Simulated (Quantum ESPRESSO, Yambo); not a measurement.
# Quasiparticle gap of CsI (Pm-3m) in Yambo, part 2 of 3

Wanted: ground state, empty states, screening and self-energy for CsI (Pm-3m).

Quantum ESPRESSO 7.5 and Yambo 5.3.0; PBE and many-body steps on it, plane waves. Known limits of the many-body steps: not at the basis limit.

So far. Step 2 (Ground state): The gap is direct, at Γ. Step 3 (Bands along the symmetry lines): The gap is 3.639 eV, as in the run before at this level.

**4. Empty states on the mesh, 4×4×4 mesh, 114 bands**

Level of this step: DFT, PBE with spin-orbit coupling, plane waves, norm-conserving pseudopotentials (Quantum ESPRESSO).

The sums over transitions need many empty states on a uniform mesh; this step solves for them.

File pw.in:

```
&control
  calculation = 'nscf'
  prefix = 'x'
  outdir = 'o'
  pseudo_dir = 'pseudo'
/
&system
  ibrav = 0
  nat = 2
  ntyp = 2
  ecutwfc = 76.0
  nbnd = 114
  force_symmorphic = .true.
  noncolin = .true.
  lspinorb = .true.
/
&electrons
  conv_thr = 1e-9
  electron_maxstep = 80
  diago_full_acc = .true.
  diago_thr_init = 5e-6
/
ATOMIC_SPECIES
  Cs 132.91 Cs.upf
  I 126.9 I.upf
CELL_PARAMETERS angstrom
  4.5667000000 0.0000000000 0.0000000000
  0.0000000000 4.5667000000 0.0000000000
  0.0000000000 0.0000000000 4.5667000000
ATOMIC_POSITIONS crystal
  Cs 0.0000000000 0.0000000000 0.0000000000
  I 0.5000000000 0.5000000000 0.5000000000
K_POINTS automatic
  4 4 4 0 0 0
```

Launch:

```bash
$ OMP_NUM_THREADS=1 mpirun -n 8 pw.x -nk 4 -in pw.in > pw.out
```

Output:

```text
[banner, memory and clock lines left out]
Program PWSCF v.7.5 starts

     Atomic positions and unit cell read from directory:
     o/x.save/

     Message from routine setup:
     using ibrav=0 with symmetry is DISCOURAGED, use correct ibrav instead

     bravais-lattice index     =            0
     lattice parameter (alat)  =       8.6298  a.u.
     unit-cell volume          =     642.6937 (a.u.)^3
     number of atoms/cell      =            2
     number of atomic types    =            2
     number of electrons       =        26.00
     number of Kohn-Sham states=          114
     kinetic-energy cutoff     =      76.0000  Ry
     charge density cutoff     =     304.0000  Ry
     Exchange-correlation= PBE
                           (   1   4   3   4   0   0   0)
     Non magnetic calculation with spin-orbit

     celldm(1)=   8.629812  celldm(2)=   0.000000  celldm(3)=   0.000000
     celldm(4)=   0.000000  celldm(5)=   0.000000  celldm(6)=   0.000000

     crystal axes: (cart. coord. in units of alat)
               a(1) = (   1.000000   0.000000   0.000000 )
               a(2) = (   0.000000   1.000000   0.000000 )
               a(3) = (   0.000000   0.000000   1.000000 )

     reciprocal axes: (cart. coord. in units 2 pi/alat)
               b(1) = (  1.000000  0.000000  0.000000 )
               b(2) = (  0.000000  1.000000  0.000000 )
               b(3) = (  0.000000  0.000000  1.000000 )
     Pseudo is Norm-conserving + core correction, Zval =  9.0
     Generated using ONCVPSP code by D. R. Hamann
     Using radial grid of 2414 points, 14 beta functions with:
     Pseudo is Norm-conserving + core correction, Zval = 17.0
     Generated using ONCVPSP code by D. R. Hamann
     Using radial grid of 1210 points, 10 beta functions with:
     Cs                9.00   132.91000     Cs( 1.00)
     I                17.00   126.90000     I ( 1.00)

     48 Sym. Ops., with inversion, found

   Cartesian axes

     site n.     atom                  positions (alat units)
         1        Cs     tau(   1) = (   0.0000000   0.0000000   0.0000000  )
         2        I      tau(   2) = (   0.5000000   0.5000000   0.5000000  )

     number of k points=    10
                       cart. coord. in units 2pi/alat
        k(    1) = (   0.0000000   0.0000000   0.0000000), wk =   0.0156250
        k(    2) = (   0.0000000   0.0000000   0.2500000), wk =   0.0937500
        k(    3) = (   0.0000000   0.0000000  -0.5000000), wk =   0.0468750
[...]
k(    9) = (   0.2500000  -0.5000000  -0.5000000), wk =   0.0937500
        k(   10) = (  -0.5000000  -0.5000000  -0.5000000), wk =   0.0156250

     Dense  grid:    57555 G-vectors     FFT dimensions: (  48,  48,  48)

     The potential is recalculated from file :
     o/x.save/charge-density

     Starting wfcs are   28 randomized atomic wfcs +   86 random wfcs

     Band Structure Calculation

     End of band structure calculation

          k = 0.0000 0.0000 0.0000 (  7123 PWs)   bands (ev):

   -39.7456 -39.7456 -39.7456 -39.7456 -38.0337 -38.0337 -38.0329 -38.0329
   -38.0329 -38.0329 -16.2023 -16.2023  -6.4935  -6.4935  -4.0636  -4.0636
    -2.4258  -2.4258  -2.4258  -2.4258   3.3320   3.3320   4.3906   4.3906
[...]
[... 3 further rows ...]
[...]
35.5149  35.5149

          k = 0.0000 0.0000 0.2500 (  7156 PWs)   bands (ev):

[...]
[... 3 further rows ...]
[...]
34.2045  34.2045

          k = 0.0000 0.0000-0.5000 (  7224 PWs)   bands (ev):

[...]
22.6633  22.6633  24.8106  24.8106  25.3028  25.3028  25.4526  25.4526
     [... 3 further rows ...]
    31.9129  31.9129  31.9249  31.9249  32.3037  32.3037  32.3206  32.3206
    34.2639  34.2640

          k = 0.0000 0.2500 0.2500 (  7179 PWs)   bands (ev):

     [... further k-points ...]

     highest occupied, lowest unoccupied level (ev):     4.3906    8.0301

     XML data file, pseudopotentials, collected wavefunctions
```

It took 35 s on 8 MPI ranks of Arm Neoverse V1, shared host; peak memory 1 GiB.

This step gave:

```yaml
gap: 3.640 eV
k_of_the_valence_top: 0, 0, 0
k_of_the_conduction_bottom: 0, 0, 0
least_direct_gap: 3.640 eV
k_points_computed: 10
lowest_point_of_the_top_converged_band_above_the_valence_top: 28.35 eV
```

On this mesh the gap is 3.640 eV.

**5. Conversion and set-up**

This step: Yambo 5.3.0; conversion and set-up on PBE with spin-orbit coupling, plane waves, norm-conserving pseudopotentials.

The states are converted to the many-body program's format and the q mesh is built.

Launch:

```bash
$ (cd o/x.save; p2y > p2y.log; mv SAVE ../..); yambo > setup.log
```

Output:

```text
 Yambo, version 5.3.0

 [02] CORE Variables Setup
 =========================

  [02.01] Unit cells
  ==================

  Cell kind             :  CUB
  Atoms in the cell     :  Cs  I
  number of Cs atoms    :  1
  number of I  atoms    :  1

  List of atomic masses
  Mass of Cs    :  132.9100
  Mass of I     :  126.9000

  List of atomic coordinates    : [cc]
  Cs1       :  0.000000  0.000000  0.000000  order 1
  I1       :  4.314906  4.314906  4.314906  order 2

  Alat factors          :  8.629812  8.629812  8.629812 [a.u.]
  Direct lattice volume :  642.6937 [a.u.]
  Direct lattice vectors:  A[ 1 ]  A[ 2 ]  A[ 3 ]
   A[ 1 ]:  1.000000  0.000000  0.000000  [iru]
   8.629812  0.000000  0.000000  [cc]
   A[ 2 ]:  0.000000  1.000000  0.000000  [iru]
   0.000000  8.629812  0.000000  [cc]
   A[ 3 ]:  0.000000  0.000000  1.000000  [iru]
   0.000000  0.000000  8.629812  [cc]

  Recip. lattice volume :  0.385954 [a.u.]
  Recip. lattice vectors:  B[ 1 ]  B[ 2 ]  B[ 3 ]
   B[ 1 ]:  1.000000  0.000000  0.000000  [iku]
   0.728079  0.000000  0.000000  [cc]
   B[ 2 ]:  0.000000  1.000000  0.000000  [iku]
   0.000000  0.728079  0.000000  [cc]
   B[ 3 ]:  0.000000  0.000000  1.000000  [iku]
   0.000000  0.000000  0.728079  [cc]

  [02.02] Symmetries
  ==================

  Inversion symmetry    : yes
  Spatial inversion     : yes
  Inversion index       :  25
  K-space Time-reversal : no
  Magnetic symmetries   : no
  Group table correct   : yes
  Symmetries units      :  [cc]

   [S  1]:  1.000000  0.000000  0.000000  0.000000  1.000000  0.000000  0.000000  0.000000  1.000000
   [S  2]: -1.000000  0.000000  0.000000  0.000000 -1.000000  0.000000  0.000000  0.000000  1.000000
   [S  3]: -1.000000  0.000000  0.000000  0.000000  1.000000  0.000000  0.000000  0.000000 -1.000000
[...]
[... 36 further rows ...]
   [S 47]:  0.000000  1.000000  0.000000  0.000000  0.000000 -1.000000  1.000000  0.000000  0.000000
   [S 48]:  0.000000 -1.000000  0.000000  0.000000  0.000000  1.000000  1.000000  0.000000  0.000000

  [02.03] Reciprocal space
  ========================

  nG shells         :   480
  nG charge         :   57555
  nG WFs            :   8816
  nC WFs            :   7224
  G-vecs. in first 48 shells:  [ Number ]
     1    7   19   27   33   57   81   93  123
    147   171   179   203   251   257   305   341   365
    389   437   461   485   515   587   619   691   739
[...]
1575  1647  1743
  ...
  Shell energy in first 48 shells:  [ mHa ]
[...]
8481.59      8746.63      9011.68      9276.73      9541.78      9806.83      10071.9      10602.0      10867.0
    11132.1      11397.1      11662.2      11927.2      12192.3      12722.4      12987.4      13252.5      13517.5
    13782.6      14047.6      14312.7
  ...

  [02.04] K-grid lattice
  ======================

  Compatible Grid is   : 3D
[...]
K/Q-points units:
  rlu = crystal or reduced units; cc = cartesian coordinates; iku = interal k-units

  K [ 1]         [rlu]:  0.000000  0.000000  0.000000
         WF components:   7123
  K [ 2]         [rlu]:  0.000000  0.000000  0.250000
         WF components:   7156
  K [ 3]         [rlu]:  0.000000  0.000000 -0.500000
         WF components:   7224
[...]
K [ 8]         [rlu]:  0.250000  0.250000 -0.500000
[...]
K [ 9]         [rlu]:  0.250000 -0.500000 -0.500000
         WF components:   7180
  K [10]         [rlu]: -0.500000 -0.500000 -0.500000
         WF components:   7208

  [02.05] Energies & Occupations
  ==============================

  [X] === General ===
  [X] Electronic Temperature                        :  0.000000  0.000000 [eV K]
  [X] Bosonic    Temperature                        :  0.000000  0.000000 [eV K]
  [X] Finite Temperature mode                       : no
  [X] El. density                                   :  0.27300E+24 [cm-3]
  [X] Fermi Level                                   :  4.390599 [eV]

  [X] === Gaps and Widths ===
  [X] Conduction Band Min                           :  3.639511 [eV]
  [X] Valence Band Max                              :  0.000000 [eV]
  [X] Filled Bands                                  :  26
  [X] Empty Bands                                   :   27  114
  [X] Direct Gap                                    :  3.639511 [eV]
  [X] Direct Gap localized at k                     :  1
  [X] Indirect Gap                                  :  3.639511 [eV]
  [X] Indirect Gap between kpts                     :  1  1
  [X] Last valence band width                       :  1.314723 [eV]
  [X] 1st conduction band width                     :  2.991021 [eV]

  E @ K [ 1]:  [eV]
  -44.13616 -44.13616 -44.13616 -44.13616 -42.42432 -42.42432 -42.42345 -42.42345
  -42.42345 -42.42345 -20.59291 -20.59291 -10.88415 -10.88415  -8.45420  -8.45420
   -6.8164      -6.8164      -6.8164      -6.8164      -1.0586      -1.0586     -0.36134E-10 -0.26738E-10
[...]
occ @ K [ 1]
[...]
E @ K [ 2]:  [eV]
[...]
occ @ K [ 2]
[...]
E @ K [ 3]:  [eV]
[...]
occ @ K [ 3]
[...]
E @ K [ 8]:  [eV]
[...]
occ @ K [ 8]
[...]
E @ K [ 9]:  [eV]
[...]
occ @ K [ 9]
[...]
E @ K [10]:  [eV]
[...]
occ @ K [10]
[...]
0.000000  0.000000  0.000000  0.000000  0.000000  0.000000  0.000000  0.000000
   0.000000  0.000000  0.000000  0.000000  0.000000  0.000000  0.000000  0.000000

 [03] Transferred momenta grid and indexing
 ==========================================

 IBZ Q-points                                      :  10
 BZ  Q-points                                      :   64

 K/Q-points units:
 rlu = crystal or reduced units; cc = cartesian coordinates; iku = interal k-units

 Q [ 1]         [rlu]:  0.000000  0.000000  0.000000
 Q [ 2]         [rlu]:  0.000000  0.000000  0.250000
 Q [ 3]         [rlu]:  0.000000  0.000000 -0.500000
[...]
Q [ 8]         [rlu]:  0.250000  0.250000 -0.500000
 Q [ 9]         [rlu]:  0.250000 -0.500000 -0.500000
 Q [10]         [rlu]: -0.500000 -0.500000 -0.500000

  [03.01] X indexes
  =================

   [03.01.01] Sigma indexes
   ========================

 [06] Game Over & Game summary
```

(Continued in part 3 of 3.)

[Paths, hosts, dates, memory and timing lines, banners, echoed tables and standing remarks are left out of the program output.]

[Logs are printed without paths, hosts, clocks, repeated set-up lines and the standing remarks that a program may print on its own settings, such as how far it seeks lower states.]

[Runs of the session that timed out or met a known fault of the program may be left out.]

[Hosts, paths, dates, database ids (printed as entryN), source tags and the programs' standing remarks are cut or masked in the printed files.]
